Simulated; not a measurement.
# TiO2 (Pbcn):Ti_i (4-fold void), thermodynamic levels from a 96-atom cell, part 2 of 2

Wanted: the transition levels of a self-interstitial in TiO2 (Pbcn), from a cell of 96 host atoms with 1 Ti put in.

Place-levels on r2SCAN runs: charge-transition levels and formation energies with image-charge correction and potential alignment at the atomic sites; PAW set soft_1.

So far: The starting structure; The runs of each charge state.

## (3) Levels against the band edges, r2SCAN

A charged cell interacts with its images and the background, and its potential has another zero than the host's. place-levels removes the first by a point-charge model, screened by the static dielectric constant since the ions have relaxed around the charge, and the second by comparing potentials at atoms far from the defect.

The host is a run of the defect-free crystal in the same cutoffs, grids and k-points, so that basis and sampling errors cancel in part in the differences. Its band edges come from a run of the primitive cell that searches the zone for them. The host is run in a cell of 24 atoms on a matching mesh. Chemical potentials are energies per atom of Ti (hcp), run with the same functional and cutoff.

Contents of levels.point.yaml:

```yaml
host:
  run: host.point.run
  levels_from: { run: edges.point.run }
states: [q0.point.run, qp1_M1.point.run, qp2.point.run, qp3_M1.point.run, qp4.point.run, q0_M2.point.run, qp2_M2.point.run]
geometry_from:
  q0.point.run: q0.relax.run
  qp1_M1.point.run: qp1_M1.relax.run
  qp2.point.run: qp2.relax.run
  qp3_M1.point.run: qp3_M1.relax.run
  qp4.point.run: qp4.relax.run
  q0_M2.point.run: q0_M2.relax.run
  qp2_M2.point.run: qp2_M2.relax.run
  host.point.run: host.relax.run
chemical_potentials:
  Ti:
    energy: -2504.373567
    dataset: <sha256 of the dataset>
epsilon: [8.12, 6.56, 7.66]
static_epsilon: [96.87, 32.6, 88.33]
vertical:
  - { from: qp1_M1.point.run, to: qp1_M1.point_neutral.run }
  - { from: qp2.point.run, to: qp2.point_neutral.run }
  - { from: qp3_M1.point.run, to: qp3_M1.point_neutral.run }
  - { from: qp4.point.run, to: qp4.point_neutral.run }
  - { from: qp2_M2.point.run, to: qp2_M2.point_neutral.run }
```

Started as:

```console
> dft place-levels levels.point.yaml -- --threads 5 --pin off --max-ram 37683MiB
```

What it wrote:

```text
[... repeated set-up lines and file paths are left out, and long positions are rounded to six places ...]
(+4/+3) 2.621 eV above the valence edge, 0.425 eV under the conduction edge
(+3/+2) 2.704 eV above the valence edge, 0.342 eV under the conduction edge
(+2/+1) 2.957 eV above the valence edge, 0.089 eV under the conduction edge
(+1/0) 3.078 eV above the valence edge, in the conduction band
formation energy of charge +4: -12.324 eV with the Fermi level at the valence edge
formation energy of charge +3: -9.703 eV with the Fermi level at the valence edge
formation energy of charge +2: -6.999 eV with the Fermi level at the valence edge
formation energy of charge +1: -4.042 eV with the Fermi level at the valence edge
formation energy of charge 0: -0.964 eV with the Fermi level at the valence edge
vertical +1 to 0: no energy, since no alignment is typed
  the change from vertical[0].from (qp1_M1.point.run) to vertical[0].to (qp1_M1.point_neutral.run): by its potential at epsilon [8.12, 6.56, 7.66] it stands at 0.251 0.147 0.380, with an rms radius of about 6.4 Å (3.2 4.3 3.5 Å across the planes of the cell's [...]
vertical +2 to 0: no energy, since no alignment is typed
  the change from vertical[1].from (qp2.point.run) to vertical[1].to (qp2.point_neutral.run): by its potential at epsilon [8.12, 6.56, 7.66] it stands at 0.254 0.935 0.377, with an rms radius of about 6.4 Å (3.1 4.4 3.4 Å across the planes of the cell's [...]
vertical +3 to 0: no energy, since no alignment is typed
  the change from vertical[2].from (qp3_M1.point.run) to vertical[2].to (qp3_M1.point_neutral.run): by its potential at epsilon [8.12, 6.56, 7.66] it stands at 0.252 0.029 0.375, with an rms radius of about 5.8 Å (3.1 3.8 3.1 Å across the planes of the cell's [...]
vertical +4 to 0: no energy, since no alignment is typed
  the change from vertical[3].from (qp4.point.run) to vertical[3].to (qp4.point_neutral.run): by its potential at epsilon [8.12, 6.56, 7.66] it stands at 0.251 0.021 0.375, with an rms radius of about 5.6 Å (2.9 3.6 3.1 Å across the planes of the cell's [...]
vertical +2 to 0: no energy, since no alignment is typed
  the change from vertical[4].from (qp2_M2.point.run) to vertical[4].to (qp2_M2.point_neutral.run): by its potential at epsilon [8.12, 6.56, 7.66] it stands at 0.250 0.076 0.377, with an rms radius of about 5.6 Å (3.2 3.5 3.0 Å across the planes of the cell's [...]
  edges by r2scan of host.levels_from (edges.point.run), its mesh sampled to repeats of 27.28 Å (the valence edge +0.137 eV and the conduction edge -0.074 eV from those of the host's own run), gap 3.046 eV; the host is sampled to repeats of 26.72 Å
  the defect's cells are sampled to repeats of 26.72 Å, like sampling
  charge +4: -119232.9356 eV with its correction of +1.154 eV, at epsilon [96.87, 32.6, 88.33], aligned at sites: +0.1868 eV, mean over 58 atomic sites at or beyond 4.55 Å from the defect at [0.3124, 0.0622, 0.3785], with +0.000000 for the charge's moments [...]
  charge +3: -119221.7151 eV with its correction of +0.891 eV, at epsilon [96.87, 32.6, 88.33], aligned at sites: +0.2209 eV, mean over 58 atomic sites at or beyond 4.55 Å from the defect at [0.3124, 0.0622, 0.3785], with +0.000000 for the charge's moments [...]
  charge +2: -119210.4122 eV with its correction of +0.615 eV, at epsilon [96.87, 32.6, 88.33], aligned at sites: +0.2564 eV, mean over 58 atomic sites at or beyond 4.55 Å from the defect at [0.3124, 0.0622, 0.3785], with +0.000000 for the charge's moments [...]
  charge +1: -119198.8564 eV with its correction of +0.339 eV, at epsilon [96.87, 32.6, 88.33], aligned at sites: +0.3132 eV, mean over 58 atomic sites at or beyond 4.55 Å from the defect at [0.3124, 0.0622, 0.3785], with +0.018092 for the charge's moments [...]
  charge 0: +0.000 eV for its dipole among its images, +0.000 omitted
  charge +2: states[6] (qp2_M2.point.run) stands 0.146 eV higher, with a moment of 2.00 μB against 0.00
  charge 0: states[0] (q0.point.run) stands 0.078 eV higher, with a moment of 0.00 μB against 2.00
  states[0] (q0.point.run): levels filled in part (TS 0.002 eV): its energy is of no whole electron's
  of states[4] (qp4.point.run): it parts from the run at its places by a charge that spreads by about 3.6 Å along one vector (1.9 Å or more is wide), by its potential at epsilon [8.12, 6.56, 7.66], taken for that of held ions (one typed too small widens it), [...]
  of states[3] (qp3_M1.point.run): it parts from the run at its places by a charge that spreads by about 3.8 Å along one vector (1.9 Å or more is wide), by its potential at epsilon [8.12, 6.56, 7.66], taken for that of held ions (one typed too small widens [...]
  of states[2] (qp2.point.run): it parts from the run at its places by a charge that spreads by about 4.4 Å along one vector (1.9 Å or more is wide), by its potential at epsilon [8.12, 6.56, 7.66], taken for that of held ions (one typed too small widens it), [...]
  of states[1] (qp1_M1.point.run): it parts from the run at its places by a charge that spreads by about 4.3 Å along one vector (1.9 Å or more is wide), by its potential at epsilon [8.12, 6.56, 7.66], taken for that of held ions (one typed too small widens [...]
  of states[5] (q0_M2.point.run): its displacements don't fall off away from the defect: farther atoms stand 0.014 Å off the host's places. [...]
  of states[6] (qp2_M2.point.run): it parts from the run at its places by a charge that spreads by about 3.2 Å along one vector (1.6 Å or more is wide), by its potential at epsilon [8.12, 6.56, 7.66], taken for that of held ions (one typed too small widens [...]
  of vertical[0].from (qp1_M1.point.run): its displacements don't fall off away from the defect: farther atoms stand 0.016 Å off the host's places. [...]
  vertical[0].to (qp1_M1.point_neutral.run): levels filled in part (TS 0.008 eV): its energy is of no whole electron's
  of vertical[0].to (qp1_M1.point_neutral.run): its displacements don't fall off away from the defect: farther atoms stand 0.016 Å off the host's places. [...]
  of vertical[1].from (qp2.point.run): its displacements don't fall off away from the defect: farther atoms stand 0.017 Å off the host's places. [...]
  vertical[1].to (qp2.point_neutral.run): levels filled in part (TS 0.023 eV): its energy is of no whole electron's
  of vertical[1].to (qp2.point_neutral.run): its displacements don't fall off away from the defect: farther atoms stand 0.017 Å off the host's places. [...]
  of vertical[2].from (qp3_M1.point.run): its displacements don't fall off away from the defect: farther atoms stand 0.019 Å off the host's places. [...]
  vertical[2].to (qp3_M1.point_neutral.run): levels filled in part (TS 0.022 eV): its energy is of no whole electron's
  of vertical[2].to (qp3_M1.point_neutral.run): its displacements don't fall off away from the defect: farther atoms stand 0.019 Å off the host's places. [...]
  of vertical[3].from (qp4.point.run): its displacements don't fall off away from the defect: farther atoms stand 0.023 Å off the host's places. [...]
  vertical[3].to (qp4.point_neutral.run): levels filled in part (TS 0.021 eV): its energy is of no whole electron's
  of vertical[3].to (qp4.point_neutral.run): its displacements don't fall off away from the defect: farther atoms stand 0.023 Å off the host's places. [...]
  of vertical[4].from (qp2_M2.point.run): its displacements don't fall off away from the defect: farther atoms stand 0.018 Å off the host's places. [...]
  vertical[4].to (qp2_M2.point_neutral.run): levels filled in part (TS 0.013 eV): its energy is of no whole electron's
  of vertical[4].to (qp2_M2.point_neutral.run): its displacements don't fall off away from the defect: farther atoms stand 0.018 Å off the host's places. [...]
```

The job ended after 0.99 s (5 threads of AMD EPYC 7R13 (Zen 3), shared host).

Levels between the charges placed, in eV above the valence top:

```csv
,gap (eV),(+4/+3),(+3/+2),(+2/+1),(+1/0)
r2SCAN,3.05,2.62,2.70,2.96,3.08
```

Corrections by state:

```csv
charge,moment (μB),image terms and alignment (eV),band filling (eV),ε used,"over the lowest of its charge, as the program ranks them, band filling apart (eV)"
+4,0.0,1.154,-,"principal values (32.60, 88.33, 96.87)",0.000
+3,1.0,0.891,-,"principal values (32.60, 88.33, 96.87)",0.000
+2,0.0,0.615,-,"principal values (32.60, 88.33, 96.87)",0.000
+1,1.0,0.339,-,"principal values (32.60, 88.33, 96.87)",0.000
0,2.0,0.000,-,-,0.000
+2,2.0,0.621,-,"principal values (32.60, 88.33, 96.87)",0.146
0,0.0,0.000,-,-,0.078
```

The charged structures listed were also run neutral, and place-levels reads from each pair, by the potential or the spins, how wide the charge is by which they differ; that can be the carrier of either run.

```
charge  rms radius (Å)  spread where it is widest against the cell (Å)  wide from (Å)  reading
    +4             5.6                                            3.59           1.91     wide
    +3             5.8                                            3.75           1.91     wide
    +2             6.4                                            4.42           1.91     wide
    +1             6.4                                            4.28           1.91     wide
```

The neutral runs of these pairs need not share the spin of the lowest neutral state, and very wide values only mean spread over the cell.

From the program's caveats on the states, each cut to its opening words:

- charge +4: it parts from the run at its places by a charge that spreads by about 3.6 Å along one vector (1.9 Å or more is wide), by its potential at epsilon [8.12, 6.56, [...]
- charge +4: its displacements don't fall off away from the defect: farther atoms stand 0.023 Å off the host's places
- charge +3 (1 μB): it parts from the run at its places by a charge that spreads by about 3.8 Å along one vector (1.9 Å or more is wide), by its potential at epsilon [8.12, 6.56, [...]
- charge +3 (1 μB): its displacements don't fall off away from the defect: farther atoms stand 0.019 Å off the host's places
- charge +3 (1 μB), +1 (1 μB), 0 (2 μB), +2 (2 μB): flagged: stability check not made
- charge +2: it parts from the run at its places by a charge that spreads by about 4.4 Å along one vector (1.9 Å or more is wide), by its potential at epsilon [8.12, 6.56, [...]
- charge +2: its displacements don't fall off away from the defect: farther atoms stand 0.017 Å off the host's places
- charge +1 (1 μB): it parts from the run at its places by a charge that spreads by about 4.3 Å along one vector (1.9 Å or more is wide), by its potential at epsilon [8.12, 6.56, [...]
- charge +1 (1 μB): its displacements don't fall off away from the defect: farther atoms stand 0.016 Å off the host's places
- charge 0 (2 μB): its displacements don't fall off away from the defect: farther atoms stand 0.014 Å off the host's places
- charge +2 (2 μB): it parts from the run at its places by a charge that spreads by about 3.2 Å along one vector (1.6 Å or more is wide), by its potential at epsilon [8.12, 6.56, [...]
- charge +2 (2 μB): its displacements don't fall off away from the defect: farther atoms stand 0.018 Å off the host's places

The host's formation energy from the elements is -3.318 eV per atom; it sets how far the chemical potentials can move.

Limit set by the element alone; other compounds of these elements are not counted. Chemical potentials from the elements' reference states: O 0.00 eV, Ti -9.95 eV. Formation energy by charge state (O-rich; gap 3.05 eV):

```csv
charge,at valence top (eV),at conduction bottom (eV),correction included (eV)
+4,-2.37,9.81,1.15
+3,0.25,9.39,0.89
+2,2.96,9.05,0.61
+1,5.91,8.96,0.34
0,8.99,8.99,0.00
```

| Fermi level (eV) | lowest formation energy (eV) |
| --- | --- |
| 0.00 | -2.37 |
| 0.28 | -1.26 |
| 0.55 | -0.16 |
| 0.83 | 0.95 |
| 1.11 | 2.06 |
| 1.38 | 3.16 |
| 1.66 | 4.28 |
| 1.94 | 5.39 |
| 2.22 | 6.49 |
| 2.49 | 7.60 |
| 2.77 | 8.49 |
| 3.05 | 8.96 |

Limit set by the element alone; other compounds of these elements are not counted. Chemical potentials from the elements' reference states: Ti 0.00 eV, O -4.98 eV. Formation energy by charge state (Ti-rich; gap 3.05 eV):

```csv
charge,at valence top (eV),at conduction bottom (eV),correction included (eV)
+4,-12.32,-0.14,1.15
+3,-9.70,-0.56,0.89
+2,-7.00,-0.91,0.61
+1,-4.04,-1.00,0.34
0,-0.96,-0.96,0.00
```

```
Fermi level (eV)  lowest formation energy (eV)
            0.00                        -12.32
            0.28                        -11.22
            0.55                        -10.11
            0.83                         -9.00
            1.11                         -7.90
            1.38                         -6.79
            1.66                         -5.67
            1.94                         -4.57
            2.22                         -3.46
            2.49                         -2.35
            2.77                         -1.46
            3.05                         -1.00
```

## (4) Effect of the sampling

The relaxations' own energies give the levels at their sampling, for comparison.

Contents of levels.relax_mesh.yaml:

```yaml
host:
  run: host.relax.run
  levels_from: { run: edges.relax.run }
states: [q0.relax.run, qp1_M1.relax.run, qp2.relax.run, qp3_M1.relax.run, qp4.relax.run, q0_M2.relax.run, qp2_M2.relax.run]
chemical_potentials:
  Ti:
    energy: -2504.373567
    dataset: <sha256 of the dataset>
```

Started as:

```console
> dft place-levels levels.relax_mesh.yaml -- --threads 5 --pin off --max-ram 37683MiB
```

What it wrote:

```text
(+4/+3) 2.616 eV above the valence edge, 0.430 eV under the conduction edge
(+3/+2) 2.695 eV above the valence edge, 0.351 eV under the conduction edge
(+2/+1) 2.953 eV above the valence edge, 0.093 eV under the conduction edge
(+1/0) 3.066 eV above the valence edge, in the conduction band
formation energy of charge +4: -12.319 eV with the Fermi level at the valence edge
formation energy of charge +3: -9.703 eV with the Fermi level at the valence edge
formation energy of charge +2: -7.008 eV with the Fermi level at the valence edge
formation energy of charge +1: -4.055 eV with the Fermi level at the valence edge
formation energy of charge 0: -0.989 eV with the Fermi level at the valence edge
  edges by r2scan of host.levels_from (edges.relax.run), its mesh sampled to repeats of 27.28 Å (the valence edge +0.137 eV and the conduction edge -0.074 eV from those of the host's own run), gap 3.046 eV; the host is sampled to repeats of 13.36 Å
[... the lines on each state left out ...]
```

Run time: 0.32 s. Hardware: 5 threads.

Levels between neighbouring charges, in eV above the valence top:

```csv
,gap (eV),(+4/+3),(+3/+2),(+2/+1),(+1/0)
"one point at (¼, ¼, ¼)",3.05,2.62,2.70,2.95,3.07
a 2×2×2 shifted mesh,3.05,2.62,2.70,2.96,3.08
```

Going from one point at (¼, ¼, ¼) to a 2×2×2 shifted mesh moves the levels that carry no band-filling term by up to 0.01 eV and formation energies against the elements by up to 0.02 eV.

## (5) Results

* gap of the host: 3.05 eV (r2SCAN)
* level (plus 4/plus 3): 2.62 eV above the valence top
* level (plus 3/plus 2): 2.70 eV above the valence top
* level (plus 2/plus 1): 2.96 eV above the valence top
* level (plus 1/0): 3.08 eV above the valence top, past the conduction bottom
* lowest of the charges placed, just above the valence top (0.02 eV): +4
* lowest of the charges placed, just below the conduction bottom (0.02 eV): +1
* lowest formation energy at mid-gap of the charges run, O-rich: 3.72 eV
* lowest formation energy at mid-gap of the charges run, Ti-rich: -6.23 eV

In words: Of the charges placed (0, +1, +2, +3 and +4), the lowest changes at 2.62 eV (+4/+3), 2.70 eV (+3/+2) and 2.96 eV (+2/+1) above the valence top, in a gap of 3.05 eV. (+2/+1) lies nearer to a band edge than the share of the finite-size correction in it (0.28 eV), and that correction holds for a localised charge alone. (+2/+1) and (+1/0) lie 0.09 and 0.03 eV from a band edge, less than the doubt on such levels. Charges above +4 and below 0 were not placed, so these runs say nothing of levels that involve them. States placed: +4 at 0 μB; +3 at 1 μB; +2 at 0 μB and 2 μB; +1 at 1 μB; 0 at 2 μB and 0 μB. Other spin states or structures, where not listed, weren't placed. The lowest formation energy (Ti-rich) is negative across the gap, so the defect would form by itself: these chemical potentials lie beyond what competing compounds allow, or the host is unstable against it. Going from one point at (¼, ¼, ¼) to a 2×2×2 shifted mesh moves the levels that carry no band-filling term by up to 0.01 eV and formation energies against the elements by up to 0.02 eV. Limits: r2SCAN makes the gap too small and tends to spread out bound carriers; where a gas molecule sets a chemical potential or the host's formation energy, its binding is uncorrected.

[Logs are printed without paths, hosts, clocks, repeated set-up lines and the standing remarks that a program may print on its own settings, such as how far it seeks lower states.]

[Hosts, paths, dates, database ids (printed as entryN), source tags and the programs' standing remarks are cut or masked in the printed files.]

[Where a table of states has a column of steps, it counts the stored structures, which are thinned; the runs took as many ionic steps or more.]

[A defect's name tells the site on which it was built; relaxed atoms can leave that site.]

[For some hosts the program warned that the k-mesh of the response run may be too coarse for force constants and the static dielectric constant; such warnings are not shown here.]
